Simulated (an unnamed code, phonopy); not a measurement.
## CaS (Oldhamite): free energy at 0 K against volume, fitted and tested on a withheld row

The database entry behind the starting cell differs from later determinations by our own check (0.1 to 0.3 % short, probably kX units), so it need not match the best structure at ambient conditions.

System: CaS (Oldhamite), 1 Ca and 1 S in the cell, space group Fm-3m. From the study “Quasi-harmonic thermodynamics of CaS (Oldhamite, Fm-3m)”.

Method: DFT RPBE, scalar-relativistic, plane waves, PAW (unnamed code).

Computed values, one withheld:

```tsv
volume (Å³/atom)	free energy at 0 K (meV/atom)
24.23	1.66
24.595	1.73
24.988	?
25.376	7.30
25.77	12.61
```

Fit the rows given and predict the free energy at 0 K at volume = 24.988 Å³/atom.

**Law.** Energy against volume follows the Birch–Murnaghan form, which is a polynomial in the Eulerian strain: second order (which fixes B′ at 4), a parabola in t = (V/24.988)^(−2/3) − 1. In symbols, E = c0 + c1 t + c2 t², with free energy at 0 K in meV/atom.

**Fit.** Least squares on 4 rows gives c0 = 3.6606, c1 = -270.129 and c2 = 8366.05.

```tsv
volume (Å³/atom)	t	computed	fit	computed − fit
24.23	0.020748	1.66	1.657	0.003
24.595	0.010624	1.73	1.735	-0.005
25.376	-0.01022	7.30	7.295	0.005
25.77	-0.020334	12.61	12.613	-0.003
```

The slope vanishes at t = 0.01614, so the minimum lies at V = 24.988 × (1 + t)^(−3/2) = 24.39 Å³/atom. There B = V d²E/dV² = (4/9)(1 + t)² (d²E/dt²) / V = 50.4 GPa.

**Prediction.** At volume = 24.988 Å³/atom, t = 0, so the law predicts 3.661 meV/atom. The computed value is 3.66 meV/atom, within one unit of its last digit of the prediction. The row lies between fitted rows, so this is an interpolation.

Wall times in the study that this comes from, which may hold more runs than are used here (unnamed code, RPBE, CaS, 2 atoms), all on 2 threads of Arm Neoverse V2, shared host:

| run | k-mesh | cutoff | q-mesh | runs | wall time |
| --- | --- | --- | --- | --- | --- |
| SCF | 6×6×6 | 420 eV | – | 1 | 0.4 s |
| cell relaxation | 8×8×8 | 420 eV | – | 2 | 1.3 to 2.7 s each |
| DFPT phonons and thermal expansion | 8×8×8 | 487.2 eV | 2×2×2 | 1 | 2.7 min |

[Logs are printed without paths, hosts, clocks, repeated set-up lines and the standing remarks that a program may print on its own settings, such as how far it seeks lower states.]

[Hosts, paths, dates, database ids (printed as entryN), source tags and the programs' standing remarks are cut or masked in the printed files.]

[A step with changed settings may run another functional than the one named; its input shows which.]
